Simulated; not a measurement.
## BaNi2P2O8: exchange against the Hubbard U, a fit and a prediction

How does one exchange coupling of BaNi2P2O8 follow the Hubbard U? One row of the series is withheld as a test of the fit.

Method: PBEsol with U = 6 eV on Ni d; plane-wave spin-polarised DFT, collinear, default PAW files, exchange couplings from one run's states.

In doubt: couplings from runs with rigid moments are approximate, which bears on exchange couplings and what follows from them; warnings of the run leave room for a lower electronic state (in some of the runs), so energies may not be the lowest and differences between runs may mislead.

## Step 1: The structure

Symmetry: R-3, No. 148, trigonal system. Conventional cell: a = 4.800 Å, b = 4.800 Å, c = 23.273 Å, α = 90.00°, β = 90.00°, γ = 120.00°. Ba has 12 O at 2.85 to 3.13 Å nearest. Ni has 6 O at 2.05 to 2.06 Å nearest. Nearest to P lie 4 O at 1.50 to 1.56 Å. O has 1 P at 1.56 Å and 2 Ni at 2.05 to 2.06 Å and 1 Ba at 3.13 Å nearest. Nearest to O lie 1 P at 1.50 Å and 3 Ba at 2.85 Å. Farther neighbours and most contacts between anions are not listed.

## Step 2: The reference run

Contents of input.yaml:

```yaml
crystal:
  lattice:
    - [2.4, 1.3856406461, 7.7576666667]
    - [-2.4, 1.3856406461, 7.7576666667]
    - [0.0, -2.7712812921, 7.7576666667]
  atoms:
    - { symbol: Ba, position: [0.0, 0.0, 0.0] }
    - { symbol: Ni, position: [0.16894, 0.16894, 0.16894], spin: 1.7 }
    - { symbol: Ni, position: [0.83106, 0.83106, 0.83106], spin: -1.7 }
    - { symbol: P, position: [0.5733633333, 0.5733633333, 0.5733633333] }
    - { symbol: P, position: [0.4266366667, 0.4266366667, 0.4266366667] }
    - { symbol: O, position: [0.56087, 0.24037, 0.85417] }
    - { symbol: O, position: [0.85417, 0.56087, 0.24037] }
    - { symbol: O, position: [0.24037, 0.85417, 0.56087] }
    - { symbol: O, position: [0.43913, 0.75963, 0.14583] }
    - { symbol: O, position: [0.14583, 0.43913, 0.75963] }
    - { symbol: O, position: [0.75963, 0.14583, 0.43913] }
    - { symbol: O, position: [0.6379633333, 0.6379633333, 0.6379633333] }
    - { symbol: O, position: [0.3620366667, 0.3620366667, 0.3620366667] }
magnetization:
  spin_polarized: true
kpoints:
  mp_grid: { grid: [8, 8, 8] }
  band_path:
    path:
      - [0.0, 0.0, 0.0]
      - [-0.5, -0.5, -0.5]
      - [-0.1879356994, -0.8120643006, -0.5]
      - [0.1879356994, -0.5, -0.1879356994]
      - [0.0, -0.5, 0.0]
      - [0.0, 0.0, 0.0]
      - [0.3439678497, -0.3439678497, 0.0]
    npoints: 11
hamiltonian:
  xc: pbesol
  hubbard:
    sites: [{ species: Ni, l: d, u_eff: 6.0, starting_ns: occupation_matrices }]
    projectors: ortho-atomic
scf:
  occupations: { method: fermi_dirac, width: 0.02 }
  lower_state_search: "off"
output:
  write_bands: true
  eigenstates:
    nscf_kmesh: { grid: [8, 8, 8] }
    top_band: c78
    exchange_couplings: { magnetic: [{ species: Ni }], moments: rigid }
checkpoint:
  read: ground.run
```

On the command line:

```
$ dft run input.yaml --threads 8 --pin off --max-ram 16384MiB --backend cpu --events-out ev --progress --plain --runs-dir out
```

Numbers of over 12 decimals in the logs are rounded to 6 here.

What it wrote:

```text
[...]
k-point 1 ↑: bands = [... 48 lower, 6.5490, 6.6130, 7.1350, 7.1762, 11.1713, 11.1786, 12.6821, 14.3027, ... 11 higher]
  k-point 2 ↑: bands = [... 48 lower, 6.6030, 6.7065, 6.9776, 7.1120, 11.1645, 11.1906, 13.4465, 14.1793, ... 11 higher]
  k-point 89 ↓: bands = [... 48 lower, 6.8659, 6.8659, 6.9378, 6.9378, 11.1704, 11.1704, 13.1806, 14.0462, ... 11 higher]
Occupation matrices written to <dir>
[key lines of the parts left out:]
SCF converged after 17 iterations
Magnetization: 0.0000 μB (52.0000 up, 52.0000 down)
Free energy (F): -23443.553989 eV
Fermi energy:    9.146519 eV
```

The job ended after 7.1 min (8 threads of Arm Neoverse N1, shared host; peak memory 3 GiB).

The state is antiferromagnetic, the couplings are taken by the formula for rigid moments, and E = −Σ J_ij e_i·e_j over ordered pairs of unit vectors. The series follows the Ni–Ni pairs at 5.54 Å that are the strongest in this run. The other runs read the same saved state with another U_eff and converge it again.

## Step 3: The series

| U (eV) | J (meV) | mean-field temperature (K) | largest moment (μB) | cheapest rotation on the mesh | gap |
| --- | --- | --- | --- | --- | --- |
| 0 | -3.475 | 118 | 1.56 | not negative | open |
| 3.6 | ? | ? | ? | ? | ? |
| 6 | -1.167 | 42.4 | 1.71 | not negative | open |
| 8.4 | -0.7532 | 29.6 | 1.75 | not negative | open |

The cheapest rotation is the lowest energy of a small turn of the moments; a negative one marks a state that is not the lowest by its couplings. Wanted: J at U = 3.6 eV.

## Step 4: The fit

As a first guess: antiferromagnetic exchange by virtual hops, direct or through an anion, goes as t²/(U + Δ) in its simplest form, with a hopping t and an offset Δ that U does not change. Then 1/|J| is a straight line in U: 1/|J| = a + b U.

| x = U | y = 1/\|J\| | x − x̄ | y − ȳ | fit |
| --- | --- | --- | --- | --- |
| 0 | 0.2878 | -4.8 | -0.536 | 0.2566 |
| 6 | 0.8569 | 1.20 | 0.0328 | 0.9660 |
| 8.4 | 1.328 | 3.60 | 0.504 | 1.250 |

With x̄ = 4.8 and ȳ = 0.8241, least squares gives b = Σ(x − x̄)(y − ȳ)/Σ(x − x̄)² = 0.1182 and a = ȳ − b x̄ = 0.2566. At x = 3.6 the line gives y = 0.6822, so J = -1.47 meV.

## Step 5: Summary of results

```yaml
j_predicted_by_the_fit: -1.47 meV
j_of_the_withheld_run: -1.79 meV
mean_field_temperature_of_the_withheld_run: 61.5 K
largest_moment_of_the_withheld_run: 1.65 μB
its_cheapest_rotation_and_gap: not negative, open
```

What this shows: The fit predicts -1.47 meV, and the withheld run gave -1.79 meV: a miss of 18 %. The line holds the rows used within 13 % of J, so the simple law is only rough over this range. No offset Δ is read from this fit. In 4 of the 4 runs the program gave no Tyablikov temperature (mean unsettled). At constrained moments the reference run gives -1.05 meV for these pairs.

**Limits.** Couplings at rigid moments can miss size and sign. Temperatures are mean-field values for classical spins, which lie above the model's own transition. Against total energies, these couplings put the other orders at 12 meV («ferro ++», self-consistent 7.1) a magnetic atom above «antiferro +−» (free energies at a smearing of 0.02 eV; pairs out to 11.1 Å, the last 1 Å of which moves the sums by up to 0.0035 meV; q in fractions of the reciprocal vectors of the smallest cell). The cell is a database entry; whether it is the phase that this substance takes at low temperature was not checked, so the results belong to this structure alone. Left out of this account: 8 Monte Carlo runs that failed a check (kept pairs that miss the full mean field or do not join the spins in all directions, a cold end out of equilibrium, or a doubtful anisotropy). The program's own search for lower states was off in the run that this rests on.

[Logs and program files are shortened in this print: banners, set-up blocks, solver, clock and traceback lines can be left out without a mark of their own.]

[Logs are printed without paths, hosts, clocks, repeated set-up lines and the standing remarks that a program may print on its own settings, such as how far it seeks lower states.]

[Hosts, paths, dates, database ids (printed as entryN), source tags and the programs' standing remarks are cut or masked in the printed files.]

[Where a cell is said to come from a database of computed structures, the database is the Materials Project.]
